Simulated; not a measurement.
Records of electronic-structure calculations.

```
Zr2Fe (I4/mcm) as a reference phase
1.0
    -3.11291    3.11291    2.87418
     3.11291   -3.11291    2.87418
     3.11291    3.11291   -2.87418
Zr Fe
4 2
Direct
  0.68100 0.18100 0.86200
  0.81900 0.68100 0.50000
  0.18100 0.31900 0.50000
  0.31900 0.81900 0.13800
  0.25000 0.25000 0.00000
  0.75000 0.75000 0.00000
# method: plane-wave PAW DFT, r2SCAN; relaxation of a reference phase for chemical potentials; PAW set soft_1
# program: unnamed code
# settings: cutoff 500 eV, 9×9×9 k-mesh, smearing width 0.05 eV, PAW set soft 1
# cost: 1 run, 43 s in all on 4 threads of Arm Neoverse V2, shared host (the runs of this entry)
# notes: This run has no spin polarisation, although Fe can carry a moment.
# formation energy from Zr (hcp) and Fe (bcc): 0.039 eV/atom
# volume per atom, start and end: 18.55 and 18.57 Å³
# cell vectors at the end, lengths: 5.257, 5.257, 5.257 Å
```

[Logs are printed without paths, hosts, clocks, repeated set-up lines and the standing remarks that a program may print on its own settings, such as how far it seeks lower states.]

[Hosts, paths, dates, database ids (printed as entryN), source tags and the programs' standing remarks are cut or masked in the printed files.]
